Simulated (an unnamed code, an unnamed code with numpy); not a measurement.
# RaF2: photoexcited carriers and the lattice, part 2 of 2

What does a dense electron–hole plasma do to the lattice of RaF2?

unnamed code; DFT PBEsol, scalar-relativistic, plane waves, PAW.

So far. Step 3 (Ground state, excited electrons 0 e/cell): At this level the gap is 5.94 eV on the k-mesh of the self-consistent run, which can miss the band edges.

The database entry behind the starting cell is an old determination (1936), so it need not match the best structure at ambient conditions.

### 6. Phonons, excited electrons 0.03 e/cell

Contents of input.yaml:

```yaml
crystal:
  lattice:
    - [0.0, 3.184, 3.184]
    - [3.184, 0.0, 3.184]
    - [3.184, 3.184, 0.0]
  atoms:
    - { symbol: Ra, position: [0.0, 0.0, 0.0] }
    - { symbol: F, position: [0.25, 0.25, 0.25] }
    - { symbol: F, position: [0.75, 0.75, 0.75] }
kpoints:
  mp_grid: { grid: [8, 8, 8] }
hamiltonian:
  xc: pbesol
scf:
  occupations: { method: fermi_dirac, width: 0.026, conduction_electrons: 0.03 }
  n_extra_bands: 9
output:
  eigenvalues: true
phonons:
  method: fd
  supercell: [1, 1, 1]
```

Launch:

```console
$ dft run input.yaml --threads 4 --pin off --max-ram 9216MiB --backend cpu --events-out ev --progress --plain --runs-dir out
```

Numbers of over 12 decimals in the logs are rounded to 6 here.

Log:

```text
[...]
Crystal: 3 atoms, lattice volume = 64.558 Å³
Basis set: ecut = 540 eV, 1837 PW (Γ), exchange–correlation on 80×80×80 points (8 copies of the dense FFT grid, shifted against one another)
Bands: 27, of which v1, the nominal top of the filled ones, is band 17 counted from 1 (16 counted from 0)
Symmetry: 48 space group operations
k-points: 29 of 512
[...]
k-point 28: bands = [... 13 lower, 4.2419, 4.2657, 4.3119, 4.3119, 12.0335, 14.8134, 14.8889, 14.8889, ... 6 higher]
[...]
ASR residual: 1.269e-3 → 0.000e0 eV/Å²; symmetrization residual: 2.218e-4 eV/Å²
  largest component of a force at the reference: 1.6e-17 eV/Å
  ASR residual per site (eV/Å²): 1.27e-3 5.16e-4 5.16e-4
  Γ frequencies (cm⁻¹): 0.00 0.00 0.00 158.56 158.56 158.56 213.89 213.89 213.89
[...]
[key lines of the parts left out:]
SCF converged after 10 iterations
Free energy (F): -16791.855805 eV
Fermi energy:    7.817315 (holes 4.660019, electrons 10.974610) eV
```

It took 5.1 s on 4 threads of INTEL XEON PLATINUM 8581C at 2.10GHz (Emerald Rapids), shared host; peak memory 0.63 GiB.

### 7. Self-consistent run, excited carriers

input.yaml, the sections that differ from step 6:

```yaml
scf:
  occupations: { method: fermi_dirac, width: 0.026, conduction_electrons: 0.12 }
  n_extra_bands: 9
output:
  forces: true
  stress: true
  eigenvalues: true
  populations: true
# crystal, kpoints, hamiltonian: as in step 6
# phonons: removed
```

Log:

```text
[...]
Crystal: 3 atoms, lattice volume = 64.558 Å³
Basis set: ecut = 540 eV, 1837 PW (Γ), exchange–correlation on 80×80×80 points (8 copies of the dense FFT grid, shifted against one another)
Bands: 27, of which v1, the nominal top of the filled ones, is band 17 counted from 1 (16 counted from 0)
Symmetry: 48 space group operations
[...]
k-points: 29 of 512
[...]
k-point 2: bands = [... 13 lower, 3.5626, 3.9374, 4.2833, 4.2833, 11.6982, 14.1570, 14.1570, 15.4416, ... 6 higher]
  k-point 28: bands = [... 13 lower, 4.0815, 4.1282, 4.1629, 4.1629, 11.8528, 14.7466, 14.8355, 14.8355, ... 6 higher]
--- Löwdin populations: 3 sites ---
  site symbol       q [e]
     0     Ra     18.2994
     1      F      7.7447
     2      F      7.7447
  spilling = 0.006209 (of n_electrons = 34.000000)
[key lines of the parts left out:]
SCF converged after 9 iterations
Free energy (F): -16791.248606 eV
Fermi energy:    8.019572 (holes 4.467376, electrons 11.571768) eV
P = ⅓ Tr σ = 0.1495 GPa (1.495 kbar)
```

The job ended after 1.2 s (4 threads; peak memory 0.52 GiB).

### 8. Phonons, excited electrons 0.12 e/cell

Edit input.yaml of step 7 so:

```diff
@@ -17,5 +17,5 @@
 output:
-  forces: true
-  stress: true
   eigenvalues: true
-  populations: true
+phonons:
+  method: fd
+  supercell: [1, 1, 1]
```

Log:

```text
[...]
Crystal: 3 atoms, lattice volume = 64.558 Å³
Basis set: ecut = 540 eV, 1837 PW (Γ), exchange–correlation on 80×80×80 points (8 copies of the dense FFT grid, shifted against one another)
Bands: 27, of which v1, the nominal top of the filled ones, is band 17 counted from 1 (16 counted from 0)
Symmetry: 48 space group operations
k-points: 29 of 512
[...]
k-point 28: bands = [... 13 lower, 4.0817, 4.1283, 4.1630, 4.1630, 11.8527, 14.7466, 14.8355, 14.8355, ... 6 higher]
[...]
ASR residual: 2.389e-4 → 0.000e0 eV/Å²; symmetrization residual: 4.151e-6 eV/Å²
  largest component of a force at the reference: 1.7e-17 eV/Å
  ASR residual per site (eV/Å²): 4.06e-5 2.39e-4 2.39e-4
  Γ frequencies (cm⁻¹): 0.00 0.00 0.00 157.76 157.76 157.76 188.93 188.93 188.93
[...]
[key lines of the parts left out:]
SCF converged after 11 iterations
Free energy (F): -16791.248606 eV
Fermi energy:    8.019611 (holes 4.467509, electrons 11.571713) eV
```

The job ended after 5.8 s (4 threads; peak memory 0.63 GiB).

### 9. The series

This step: DFT PBEsol, scalar-relativistic, plane waves, PAW (unnamed code with numpy post-processing).

At the cell of the ground state; adiabatic phonons, no LO-TO term. Series, by row:

| x electrons a cell held in the conduction bands (e/cell) | carriers (cm^-3) | pressure change (GPa) | gap between the band sets (eV) | Fermi level - valence top (eV) | largest force component (eV/Å) | highest Γ mode (cm⁻¹) | lowest optical Γ mode (cm⁻¹) | lowest mode off Γ (cm⁻¹) |
| --- | --- | --- | --- | --- | --- | --- | --- | --- |
| 0 | 0 | 0 | 5.941 | - | 0 | 221.3 | 158.7 | - |
| 0.03 | 4.65e20 | 0.27 | 5.926 | - | 0 | 213.9 | 158.6 | - |
| 0.12 | 1.86e21 | 1.111 | 5.919 | - | 0 | 188.9 | 157.8 | - |

Frequency against x electrons a cell held in the conduction bands:

| x electrons a cell held in the conduction bands (e/cell) | highest Γ mode (cm⁻¹) | lowest optical Γ mode (cm⁻¹) |
| --- | --- | --- |
| 0.0000 | 221 | 159 |
| 0.0300 | 214 | 159 |
| 0.1200 | 189 | 158 |

### 10. Results

| Quantity | Value |
| --- | --- |
| x electrons a cell held in the conduction bands (e/cell), first and last | 0 and 0.12 |
| carriers (cm^-3), first and last | 0 and 1.86e21 |
| pressure change (GPa), first and last | 0 and 1.111 |
| gap between the band sets (eV), first and last | 5.941 and 5.919 |
| highest Γ mode (cm⁻¹), first and last | 221.3 and 188.9 |
| lowest optical Γ mode (cm⁻¹), first and last | 158.7 and 157.8 |

**Reading.** With 0.12 excited electrons a cell the highest zone-centre frequency falls by 14.6 %. The highest zone-centre frequency goes from 221 to 189 cm⁻¹ at the last point. At the last point the carriers raise the mean pressure on the clamped cell by 1.1 GPa. Frequencies are ranked by size, not followed by pattern, so where modes cross a single mode can soften far more than these figures show. In the members of the series only the zone centre was solved for the phonons. The ions stay at their ground-state places. The gap column is the Kohn–Sham value and leaves out the change in screened exchange among the carriers. Electrons and holes keep separate Fermi levels, as after a light pulse and before recombination. Spin–orbit coupling is left out, which can shift and split bands of the heavier elements.

[Launcher and loader lines and one remark on files are left out of these logs.]

[Logs are printed without paths, hosts, clocks, repeated set-up lines and the standing remarks that a program may print on its own settings, such as how far it seeks lower states.]

[Hosts, paths, dates, database ids (printed as entryN), source tags and the programs' standing remarks are cut or masked in the printed files.]
